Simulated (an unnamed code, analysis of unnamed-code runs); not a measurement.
# CdP2 (Pna2_1), nudged elastic band: Cd_i hop between interstitial places (q = +2), part 2 of 4

Wanted: path and barrier of a jump of Cd in CdP2 (Pna2_1) at charge +2. The case: Cd_i hop between interstitial places, in a cell of 48 host atoms with 1 Cd put in.

unnamed code; plane-wave PAW DFT, PBEsol; nudged elastic band between two relaxed defect structures at fixed charge in a uniform background.

So far: The starting structure; Relaxation of the start point, charge +2.

**3. Relaxation of the end point, charge +2**

Level of this step: plane-wave PAW DFT, PBEsol; relaxation of all atoms of a defect supercell at fixed charge in a uniform background (unnamed code).

The end point is relaxed in the same cell and settings, so that the two energies compare. Atoms more than 3.2 Å from the middle of the hop start where the first relaxation left them, the nearer ones on or close to their ideal places, with small random displacements.

qp2.end/input.yaml reads:

```yaml
crystal:
  lattice:
    - [9.85872724, 5.38505532, 0.0]
    - [-9.85872724, 5.38505532, 0.0]
    - [0.0, 0.0, 10.31315542]
  atoms:
    - { symbol: Cd, position: [0.39737709, 0.02699684, 0.13898841] }
    - { symbol: Cd, position: [0.87345663, 0.52584599, 0.12369717] }
[... 4 atom lines left out ...]
    - { symbol: Cd, position: [0.02546428, 0.87259297, 0.37356821] }
[... 3 atom lines left out ...]
    - { symbol: P, position: [0.13233861, 0.63868178, 0.04867179] }
[... 4 atom lines left out ...]
    - { symbol: P, position: [0.86131822, 0.86766139, 0.04867179] }
[... 1 atom line left out ...]
    - { symbol: P, position: [0.84095, 0.71968675, 0.20128154] }
[... 12 atom lines left out ...]
    - { symbol: Cd, position: [0.02584599, 0.87345663, 0.87369717] }
[... 10 atom lines left out ...]
    - { symbol: P, position: [0.82189142, 0.70043649, 0.68684107] }
[... 1 atom line left out ...]
    - { symbol: P, position: [0.6664264, 0.78446993, 0.94717209] }
[... 2 atom lines left out ...]
    - { symbol: P, position: [0.21968675, 0.84095, 0.95128154] }
    - { symbol: P, position: [0.72041234, 0.3429956, 0.95122784] }
    - { symbol: Cd, position: [-0.0943, 0.5991, -0.1206] }
total_charge: 2
basis:
  ecutwfc: 420
  xc_grid: 2
hamiltonian:
  xc: pbesol
kpoints:
  mp_grid: { grid: [1, 1, 1] }
scf:
  occupations: { method: fixed }
  max_iter: 100
output:
  forces: true
relax:
  f_tol: 0.02
  max_steps: 70
  random_displacement: { amplitude: 0.01, seed: 2418 }
```

The run is started by

```sh
> dft run input.yaml --threads 4 --pin off --max-ram 7536MiB --backend cpu --events-out ev --progress --plain --runs-dir out
```

Numbers of over 12 decimals in the logs are rounded to 6 here.

The program printed:

```text
[...]
Crystal: 49 atoms, lattice volume = 1095.047 Å³
Basis set: ecut = 420 eV, 21327 PW (Γ), exchange–correlation on 160×160×144 points (8 copies of the dense FFT grid, shifted against one another)
Bands: 299, of which v1, the nominal top of the filled ones, is band 249 counted from 1 (248 counted from 0)
Symmetry: 1 space group operations
k-points: 1
[...]
SCF iter   1: F=—  HF=-162828.747424 eV  |F-HF|=—  |Δ(HF+E_count)|=         —  Δρ=1.53e-2  dr2=3.40e0  ethr=1.77e-3  ⟨swp⟩=6.0  Hψ=1054  notcnv=0  defer=47
[...]
SCF iter   7: F=-162827.657820 eV  HF=-162827.657818 eV  |F-HF|=1.14e-6  |Δ(HF+E_count)|=   2.79e-5  Δρ=1.96e-5  dr2=5.77e-6  ethr=2.01e-9  ⟨swp⟩=5.0  Hψ=1017  notcnv=0
SCF 1 converged in 7 iterations: F = -162827.657820 eV  dr2 = 5.77e-6
[...]
atom  49  Cd     0.00391857    -0.00359852    -0.00297975
  max |Σ_I F_I| component: 1.63e-5 eV/Å
--- Relaxed structure (14 steps of the walk, 13 accepted, 0 SCFs on fresh bases) ---
  F+E_penalty+E_count = -162828.94274422 eV   max|allowed force component| = 1.047e-2 eV/Å
  atoms:
    - { symbol: Cd, position: [0.376002, 0.027567, 0.131195] }
    - { symbol: Cd, position: [0.872125, 0.523367, 0.125976] }
    [... 4 atoms left out ...]
    - { symbol: Cd, position: [0.026418, 0.873388, 0.375621] }
    [... 3 atoms left out ...]
    - { symbol: P, position: [0.132081, 0.633052, 0.053737] }
    [... 4 atoms left out ...]
    - { symbol: P, position: [0.854786, 0.866854, 0.059635] }
    [... 1 atom left out ...]
    - { symbol: P, position: [0.841646, 0.717404, 0.205423] }
    [... 12 atoms left out ...]
    - { symbol: Cd, position: [0.026450, 0.895280, 0.891461] }
    [... 10 atoms left out ...]
    - { symbol: P, position: [0.834511, 0.719177, 0.702283] }
    [... 4 atoms left out ...]
    - { symbol: P, position: [0.222331, 0.835094, 0.953263] }
    - { symbol: P, position: [0.717118, 0.341521, 0.954452] }
    - { symbol: Cd, position: [0.037692, 0.676320, -0.227355] }
[key lines of the parts left out:]
SCF converged after 6 iterations
Free energy (F): -162828.942744 eV
Fermi energy:    7.682979 eV
```

It took 29 s on 4 threads of AMD EPYC 9R45, shared host; peak memory 1.3 GiB; 1.8 min of CPU time.

Relaxation path:

| step | energy less that of the first step (eV) | largest force component (eV/Å) |
| --- | --- | --- |
| 1 | 0.0000 | 1.8379 |
| 2 | -0.9155 | 0.3869 |
| 3 | -1.0601 | 0.1870 |
| 4 | -1.1024 | 0.0894 |
| 5 | -1.1287 | 0.1127 |
| 6 | -1.1472 | 0.1207 |
| 7 | -1.1705 | 0.1158 |
| 8 | -1.1998 | 0.0897 |
| 9 | -1.2327 | 0.1188 |
| 10 | -1.2721 | 0.0907 |
| 11 | -1.2608 | 0.2776 |
| 12 | -1.2817 | 0.0613 |
| 13 | -1.2844 | 0.0251 |
| 14 | -1.2849 | 0.0105 |

Relaxation step 11 was tried and not accepted.

The atoms that moved most (Å, from the sites as typed, ahead of the random displacement):

```
atom      dx      dy      dz  length
Cd49   0.540   1.127  -1.101   1.665
Cd26  -0.342  -0.410  -0.066   0.538
Cd31  -0.209   0.121   0.183   0.303
 Cd1  -0.217  -0.112  -0.081   0.257
 P42  -0.061   0.169   0.159   0.240
 P24  -0.040  -0.184  -0.088   0.207
 Cd8  -0.074  -0.113  -0.099   0.167
Cd27   0.150  -0.014   0.019   0.151
```

Neighbours of Cd49 at the end:

| atom | distance (Å) |
| --- | --- |
| P35 | 2.610 |
| P47 | 2.637 |
| P42 | 2.675 |
| Cd26 | 2.765 |
| Cd31 | 2.811 |
| P34 | 2.952 |
| P45 | 3.025 |
| Cd27 | 3.161 |
| P33 | 3.204 |
| P11 | 3.213 |

Read from the output:

| Quantity | Value |
| --- | --- |
| free energy | -162828.9427 eV |
| r.m.s. move of the farther half of the atoms | 0.07875 Å |
| largest move from the ideal geometry of this structure, a common shift of the far atoms taken out | 1.692 Å |

The relaxation gained 1.285 eV and ended with a largest force component of 0.010 eV/Å. The end lies within 1 meV of the start.

(Continued in part 3 of 4.)

[Logs are printed without paths, hosts, clocks, repeated set-up lines and the standing remarks that a program may print on its own settings, such as how far it seeks lower states.]

[Hosts, paths, dates, database ids (printed as entryN), source tags and the programs' standing remarks are cut or masked in the printed files.]
